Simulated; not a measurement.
# Where Ca_Si (site 2) puts its levels in the gap of CaMg3Si4O12 (C2)

Wanted: the transition levels of a antisite in CaMg3Si4O12 (C2), from a cell of 80 host atoms with 1 Si taken out and 1 Ca put in.

Method: place-levels on PBEsol runs: charge-transition levels and formation energies with image-charge correction and potential alignment at the atomic sites.

**1. Starting point**

The cell holds 80 atoms: 5 Ca, 12 Mg, 15 Si and 48 O. Cell: a = 10.321 Å, b = 9.607 Å, c = 13.176 Å, α = 51.0°, β = 61.9°, γ = 82.7°. It derives from CaMg3Si4O12 (space group C2). Nearest the centre at fractional (0.444, 0.060, 0.647): Ca22 at 0.00 Å, O56 at 1.61 Å, O38 at 1.62 Å, O74 at 1.67 Å, O71 at 1.68 Å, Si26 at 3.08 Å, Si27 at 3.12 Å, Mg14 at 3.13 Å.

The host's dielectric constants go in as inputs: principal values (2.94, 2.96, 3.04) for the electrons alone, principal values (7.02, 8.02, 8.51) with the ions, from a response run on this crystal (DFPT, PBEsol) at that run's own cell.

The cell's shortest repeat is 9.6 Å.

**2. What was run first**

A transition level is the Fermi level at which two charge states cost the same, so each charge needs its own total energy, at its own relaxed structure.

Each atom starts 0.05 Å or so off its site in a random direction. Forces are taken at one point at (¼, ¼, ¼). The cell holds 2 electrons more than the neutral one, with a uniform background that keeps it neutral on the whole.

The sampling was tested on the host first: at the k-points planned (1x1x1 shifted 0.25 0.25 0.25) its energy lies 0.001 eV an atom from the dense-mesh value, under the bound of 0.02 eV set for this test; that bounds the host's error, not the defect's.

One state's input; the others differ in charge, spin, start and seed, and in occupations where the table says so.

File qm2.relax/input.yaml:

```yaml
crystal:
  lattice:
    - [-1.56522574, 8.88673613, 5.01060885]
    - [8.16220748, 0.0, 5.06687067]
    - [9.72743322, 8.88673613, 0.05626182]
  atoms:
    - { symbol: Ca, position: [0.40057932, 0.09942068, 0.40057932] }
    - { symbol: Ca, position: [0.40057932, 0.09942068, 0.90057932] }
[... 3 atom lines left out ...]
    - { symbol: Mg, position: [0.20434025, 0.29565975, 0.70434025] }
[... 1 atom line left out ...]
    - { symbol: Mg, position: [0.70434025, 0.79565975, 0.70434025] }
[... 3 atom lines left out ...]
    - { symbol: Mg, position: [0.54814516, 0.45185484, 0.54814516] }
[... 1 atom line left out ...]
    - { symbol: Mg, position: [0.37229638, 0.62770362, 0.87229638] }
[... 7 atom lines left out ...]
    - { symbol: Si, position: [0.44414835, 0.06006191, 0.64703778] }
[... 3 atom lines left out ...]
    - { symbol: Si, position: [0.10340743, 0.90791398, 0.80247224] }
    - { symbol: Si, position: [0.60340743, 0.40791398, 0.30247224] }
[... 10 atom lines left out ...]
    - { symbol: O, position: [0.4063647, 0.19701666, 0.68391684] }
[... 3 atom lines left out ...]
    - { symbol: O, position: [0.06554872, 0.04019463, 0.8446763] }
    - { symbol: O, position: [0.56554872, 0.54019463, 0.3446763] }
[... 6 atom lines left out ...]
    - { symbol: O, position: [0.23958827, 0.37304052, 0.50408905] }
[... 1 atom line left out ...]
    - { symbol: O, position: [0.73958827, 0.87304052, 0.50408905] }
[... 3 atom lines left out ...]
    - { symbol: O, position: [0.50408905, 0.88328216, 0.73958827] }
[... 4 atom lines left out ...]
    - { symbol: O, position: [0.23249688, 0.84810715, 0.01344268] }
[... 2 atom lines left out ...]
    - { symbol: O, position: [0.73249688, 0.34810715, 0.51344268] }
[... 1 atom line left out ...]
    - { symbol: O, position: [0.45978569, 0.79368823, 0.55974129] }
[... 4 atom lines left out ...]
    - { symbol: O, position: [0.55974129, 0.18678478, 0.45978569] }
[... 2 atom lines left out ...]
    - { symbol: O, position: [0.28693546, 0.96796815, 0.6809872] }
[... 5 atom lines left out ...]
    - { symbol: O, position: [0.6809872, 0.06410919, 0.78693546] }
  supercell: [1, 1, 1]
  defects: [{ substitution: { at: 21, symbol: Ca } }]
total_charge: -2
basis:
  ecutwfc: 420
  xc_grid: 2
hamiltonian:
  xc: pbesol
kpoints:
  mp_grid: { grid: [1, 1, 1], shift: [0.25, 0.25, 0.25] }
scf:
  occupations: { method: fixed }
  max_iter: 100
output:
  forces: true
  charged_corrections:
    epsilon: [[2.95, 0.0, 0.03], [0.0, 2.96, 0.0], [0.03, 0.0, 3.03]]
    static_epsilon: [[8.32, 0.0, -0.49], [0.0, 8.02, 0.0], [-0.49, 0.0, 7.21]]
relax:
  f_tol: 0.02
  max_steps: 80
  random_displacement: { amplitude: 0.05, seed: 3648 }
checkpoint:
  write: "../qm2.relax.run"
  compress: false
  write_wavefunctions: true
  write_every: 100000
```

On the command line:

```
> dft run input.yaml --threads 4 --pin off --max-ram 7536MiB --backend cpu --events-out ev --progress --plain --runs-dir out
```

The relaxed structure is kept and the sampling changed to a 2×2×2 shifted mesh.

The run of this state that the levels use, under PBEsol:

File qm2.point/input.yaml:

```yaml
crystal:
  checkpoint: "../qm2.relax.run"
  host: checkpoint
total_charge: -2
basis:
  ecutwfc: 420
  xc_grid: 2
hamiltonian:
  xc: pbesol
kpoints:
  mp_grid: { grid: [2, 2, 2], shift: [0.5, 0.5, 0.5] }
scf:
  occupations: { method: fermi_dirac, width: 0.01 }
  max_iter: 100
output:
  forces: true
  eigenvalues: true
  charged_corrections:
    epsilon: [[2.95, 0.0, 0.03], [0.0, 2.96, 0.0], [0.03, 0.0, 3.03]]
    static_epsilon: [[8.32, 0.0, -0.49], [0.0, 8.02, 0.0], [-0.49, 0.0, 7.21]]
    defect_position: [0.444148, 0.060062, 0.647038]
  eigenstates: { localisation: true }
  populations: true
checkpoint:
  read: "../qm2.relax.run"
  write: "../qm2.point.run"
  compress: false
  write_wavefunctions: false
  write_every: 100000
```

Relaxations under PBEsol at one point at (¼, ¼, ¼); times on 4 threads of Intel Xeon Platinum 8175M at 2.50GHz (Skylake/Cascade Lake), shared host:

```
charge  moment (μB)  occupations    outcome  steps  largest displacement against the far atoms (Å)     time
    −2            0        fixed  converged     12                                            1.00  2.4 min
    −1            1        fixed  converged     10                                            0.87  4.4 min
     0            0        fixed  converged     13                                            0.80  4.1 min
     0            2        fixed  converged     25                                            0.94   13 min
```

Single points under PBEsol at a 2×2×2 shifted mesh; times on 4 threads of Intel Xeon Platinum 8175M at 2.50GHz (Skylake/Cascade Lake), shared host:

```
charge  moment (μB)  occupations    outcome     time
    −2            0  fermi-dirac  converged     75 s
    −1            1  fermi-dirac  converged  2.8 min
     0            0  fermi-dirac  converged     90 s
     0            2  fermi-dirac  converged  3.5 min
```

Distances (Å) from Ca22 to the nearest atoms after relaxation with PBEsol:

```
charge  moment (μB)      1.      2.      3.      4.      5.       6.
    −2            0  O 2.04  O 2.06  O 2.17  O 2.18  O 2.96  Si 3.15
    −1            1  O 2.03  O 2.03  O 2.18  O 2.19  O 2.81  Mg 3.14
     0            0  O 2.02  O 2.03  O 2.20  O 2.20  O 2.75  Mg 3.14
     0            2  O 2.07  O 2.09  O 2.14  O 2.24  O 2.54  Mg 3.00
```

**3. Levels against the band edges, PBEsol**

A charged cell interacts with its images and the background, and its potential has another zero than the host's. place-levels removes the first by a point-charge model, screened by the static dielectric constant since the ions have relaxed around the charge, and the second by comparing potentials at atoms far from the defect.

The host is a run of the defect-free crystal in the same cutoffs, grids and k-points, so that basis and sampling errors cancel in part in the differences. Its band edges come from a run of the primitive cell that searches the zone for them. The host is run in a cell of 40 atoms on a matching mesh. Chemical potentials are energies per atom of Si (diamond) and Ca (fcc), run with the same functional and cutoff.

File levels.point.yaml:

```yaml
host:
  run: host.point.run
  levels_from: { run: edges.point.run }
states: [qm2.point.run, qm1_M1.point.run, q0.point.run, q0_M2.point.run]
geometry_from:
  qm2.point.run: qm2.relax.run
  qm1_M1.point.run: qm1_M1.relax.run
  q0.point.run: q0.relax.run
  q0_M2.point.run: q0_M2.relax.run
  host.point.run: host.relax.run
chemical_potentials:
  Si:
    energy: -621.491642
    dataset: "<sha256 of the dataset>"
  Ca:
    energy: -1793.730512
    dataset: <sha256 of the dataset>
epsilon:
  - [2.95, 0.0, 0.03]
  - [0.0, 2.96, 0.0]
  - [0.03, 0.0, 3.03]
static_epsilon:
  - [8.32, 0.0, -0.49]
  - [0.0, 8.02, 0.0]
  - [-0.49, 0.0, 7.21]
vertical:
  - { from: qm2.point.run, to: qm2.point_neutral.run }
  - { from: qm1_M1.point.run, to: qm1_M1.point_neutral.run }
```

On the command line:

```
> dft place-levels levels.point.yaml -- --threads 4 --pin off --max-ram 7536MiB
```

Numbers of over 12 decimals in the logs are rounded to 6 here.

What it wrote:

```text
[... repeated set-up lines and file paths are left out, and long positions are rounded to six places ...]
(0/-1) 0.608 eV above the valence edge, 4.186 eV under the conduction edge
(-1/-2) 1.781 eV above the valence edge, 3.012 eV under the conduction edge
formation energy of charge 0: +6.745 eV with the Fermi level at the valence edge
formation energy of charge -1: +7.353 eV with the Fermi level at the valence edge
formation energy of charge -2: +9.135 eV with the Fermi level at the valence edge
vertical -2 to 0: no energy, since no alignment is typed
  the change from vertical[0].from (qm2.point.run) to vertical[0].to (qm2.point_neutral.run): by its potential at epsilon [[2.95, 0, 0.03], [0, 2.96, 0], [0.03, 0, 3.03]] it stands at 0.475 0.978 0.760, with an rms radius of about 3.7 Å (2.0 2.2 2.3 Å across [...]
vertical -1 to 0: no energy, since no alignment is typed
  the change from vertical[1].from (qm1_M1.point.run) to vertical[1].to (qm1_M1.point_neutral.run): by its potential at epsilon [[2.95, 0, 0.03], [0, 2.96, 0], [0.03, 0, 3.03]] it stands at 0.485 0.037 0.733, with an rms radius of about 4.3 Å (2.3 2.4 2.7 Å [...]
  edges by pbesol of host.levels_from (edges.point.run), its mesh sampled to repeats of 31.50 Å (the valence edge +0.015 eV and the conduction edge -0.376 eV from those of the host's own run), gap 4.794 eV; the host is sampled to repeats of 20.64 Å
  the defect's cells are sampled to repeats of 20.64 Å, like sampling
  charge 0: +0.000 eV for its dipole among its images, +0.000 omitted
  charge -1: -68254.6476 eV with its correction of +0.175 eV, at epsilon [[8.32, 0, -0.49], [0, 8.02, 0], [-0.49, 0, 7.21]], aligned at sites: +0.1021 eV, mean over 34 atomic sites at or beyond 4.80 Å from the defect at [0.4441, 0.0601, 0.6470], with [...]
  charge -2: -68247.1874 eV with its correction of +0.832 eV, at epsilon [[8.32, 0, -0.49], [0, 8.02, 0], [-0.49, 0, 7.21]], aligned at sites: +0.1386 eV, mean over 34 atomic sites at or beyond 4.80 Å from the defect at [0.4441, 0.0601, 0.6470], with [...]
  charge 0: states[2] (q0.point.run) stands 0.307 eV higher, with a moment of 0.00 μB against 2.00
  states[2] (q0.point.run): levels filled in part (TS 0.010 eV): its energy is of no whole electron's
  of states[3] (q0_M2.point.run): its displacements don't fall off away from the defect: farther atoms stand 0.072 Å off the host's places. [...]
  of states[1] (qm1_M1.point.run): it parts from the run at its places by a charge that spreads by about 2.4 Å along one vector (1.3 Å or more is wide), by its potential at epsilon [[2.95, 0, 0.03], [0, 2.96, 0], [0.03, 0, 3.03]], taken for that of held ions [...]
  of states[0] (qm2.point.run): it parts from the run at its places by a charge that spreads by about 2.2 Å along one vector (1.3 Å or more is wide), by its potential at epsilon [[2.95, 0, 0.03], [0, 2.96, 0], [0.03, 0, 3.03]], taken for that of held ions [...]
  of states[2] (q0.point.run): its displacements don't fall off away from the defect: farther atoms stand 0.083 Å off the host's places. [...]
  of vertical[0].from (qm2.point.run): its displacements don't fall off away from the defect: farther atoms stand 0.1 Å off the host's places. [...]
  vertical[0].to (qm2.point_neutral.run): levels filled in part (TS 0.024 eV): its energy is of no whole electron's
  of vertical[0].to (qm2.point_neutral.run): its displacements don't fall off away from the defect: farther atoms stand 0.1 Å off the host's places. [...]
  of vertical[1].from (qm1_M1.point.run): its displacements don't fall off away from the defect: farther atoms stand 0.074 Å off the host's places. [...]
  vertical[1].to (qm1_M1.point_neutral.run): levels filled in part (TS 0.015 eV): its energy is of no whole electron's
  of vertical[1].to (qm1_M1.point_neutral.run): its displacements don't fall off away from the defect: farther atoms stand 0.074 Å off the host's places. [...]
```

Wall time 0.65 s (4 threads of Intel Xeon Platinum 8175M at 2.50GHz (Skylake/Cascade Lake), shared host).

Levels between the charges placed, in eV above the valence top:

```
        gap (eV)  (0/−1)  (−1/−2)
PBEsol      4.79    0.61     1.78
```

Corrections by state:

```
charge  moment (μB)  image terms and alignment (eV)  band filling (eV)                               ε used  over the lowest of its charge, as the program ranks them, band filling apart (eV)
     0          2.0                           0.000                  -                                    -                                                                              0.000
    −1          1.0                           0.175                  -  principal values (7.02, 8.02, 8.51)                                                                              0.000
    −2          0.0                           0.832                  -  principal values (7.02, 8.02, 8.51)                                                                              0.000
     0          0.0                           0.000                  -                                    -                                                                              0.307
```

The charged structures listed were also run neutral, and place-levels reads from each pair, by the potential or the spins, how wide the charge is by which they differ; that can be the carrier of either run.

```
charge  rms radius (Å)  spread where it is widest against the cell (Å)  wide from (Å)  reading
    −1             4.3                                            2.42           1.25     wide
    −2             3.7                                            2.20           1.25     wide
```

The neutral runs of these pairs need not share the spin of the lowest neutral state, and very wide values only mean spread over the cell.

From the program's caveats on the states, each cut to its opening words:

- charge 0 (2 μB): its displacements don't fall off away from the defect: farther atoms stand 0.072 Å off the host's places
- charge −1 (1 μB): it parts from the run at its places by a charge that spreads by about 2.4 Å along one vector (1.3 Å or more is wide), by its potential at epsilon [[2.95, 0, [...]
- charge −1 (1 μB): its displacements don't fall off away from the defect: farther atoms stand 0.074 Å off the host's places
- charge −2: it parts from the run at its places by a charge that spreads by about 2.2 Å along one vector (1.3 Å or more is wide), by its potential at epsilon [[2.95, 0, [...]
- charge −2: its displacements don't fall off away from the defect: farther atoms stand 0.1 Å off the host's places
- charge 0: its displacements don't fall off away from the defect: farther atoms stand 0.083 Å off the host's places

Chemical potentials of the elements' reference phases, run alike. Formation energy by charge state (elemental references; gap 4.79 eV):

```
charge  at valence top (eV)  at conduction bottom (eV)  correction included (eV)
     0                 6.75                       6.75                      0.00
    −1                 7.35                       2.56                      0.18
    −2                 9.13                      -0.45                      0.83
```

| Fermi level (eV) | lowest formation energy (eV) |
| --- | --- |
| 0.00 | 6.75 |
| 0.44 | 6.75 |
| 0.87 | 6.48 |
| 1.31 | 6.05 |
| 1.74 | 5.61 |
| 2.18 | 4.78 |
| 2.62 | 3.90 |
| 3.05 | 3.03 |
| 3.49 | 2.16 |
| 3.92 | 1.29 |
| 4.36 | 0.42 |
| 4.79 | -0.45 |

**4. The same at the relaxations' own k-points**

The relaxations' own energies give the levels at their sampling, for comparison.

File levels.relax_mesh.yaml:

```yaml
host:
  run: host.relax.run
  levels_from: { run: edges.relax.run }
states: [qm2.relax.run, qm1_M1.relax.run, q0.relax.run, q0_M2.relax.run]
chemical_potentials:
  Si:
    energy: -621.491642
    dataset: "<sha256 of the dataset>"
  Ca:
    energy: -1793.730512
    dataset: <sha256 of the dataset>
```

On the command line:

```
> dft place-levels levels.relax_mesh.yaml -- --threads 4 --pin off --max-ram 7536MiB
```

What it wrote:

```text
(0/-1) 0.613 eV above the valence edge, 4.181 eV under the conduction edge
(-1/-2) 1.783 eV above the valence edge, 3.011 eV under the conduction edge
formation energy of charge 0: +6.737 eV with the Fermi level at the valence edge
formation energy of charge -1: +7.350 eV with the Fermi level at the valence edge
formation energy of charge -2: +9.133 eV with the Fermi level at the valence edge
  edges by pbesol of host.levels_from (edges.relax.run), its mesh sampled to repeats of 31.50 Å (the valence edge +0.022 eV and the conduction edge -0.376 eV from those of the host's own run), gap 4.794 eV; the host is sampled to repeats of 10.32 Å
[... the lines on each state left out ...]
```

Run time: 0.28 s. Hardware: 4 threads.

Levels between neighbouring charges, in eV above the valence top:

```
                        gap (eV)  (0/−1)  (−1/−2)
one point at (¼, ¼, ¼)      4.79    0.61     1.78
  a 2×2×2 shifted mesh      4.79    0.61     1.78
```

Going from one point at (¼, ¼, ¼) to a 2×2×2 shifted mesh moves the levels that carry no band-filling term by up to 0.00 eV and formation energies against the elements by up to 0.01 eV.

**5. Summary of results**

```yaml
gap_of_the_host: 4.79 eV (PBEsol)
level_0_minus_1: 0.61 eV above the valence top
level_minus_1_minus_2: 1.78 eV above the valence top
lowest_of_the_charges_placed_just_above_the_valence_top_0p02_ev: 0
lowest_of_the_charges_placed_just_below_the_conduction_bottom_0p02_ev: −2
lowest_formation_energy_at_mid_gap_of_the_charges_run_elemental_references: 4.34 eV
```

Of the charges placed (−2, −1 and 0), the lowest changes at 0.61 eV (0/−1) and 1.78 eV (−1/−2) above the valence top, in a gap of 4.79 eV. Charges above 0 and below −2 were not placed, so these runs say nothing of levels that involve them. States placed: 0 at 2 μB and 0 μB; −1 at 1 μB; −2 at 0 μB. Other spin states or structures, where not listed, weren't placed. Going from one point at (¼, ¼, ¼) to a 2×2×2 shifted mesh moves the levels that carry no band-filling term by up to 0.00 eV and formation energies against the elements by up to 0.01 eV. What this leaves open: PBEsol makes the gap too small and tends to spread out bound carriers; where a gas molecule sets a chemical potential or the host's formation energy, its binding is uncorrected.

[Logs are printed without paths, hosts, clocks, repeated set-up lines and the standing remarks that a program may print on its own settings, such as how far it seeks lower states.]

[Hosts, paths, dates, database ids (printed as entryN), source tags and the programs' standing remarks are cut or masked in the printed files.]

[Where a table of states has a column of steps, it counts the stored structures, which are thinned; the runs took as many ionic steps or more.]

[A defect's name tells the site on which it was built; relaxed atoms can leave that site.]

[For some hosts the program warned that the k-mesh of the response run may be too coarse for force constants and the static dielectric constant; such warnings are not shown here.]
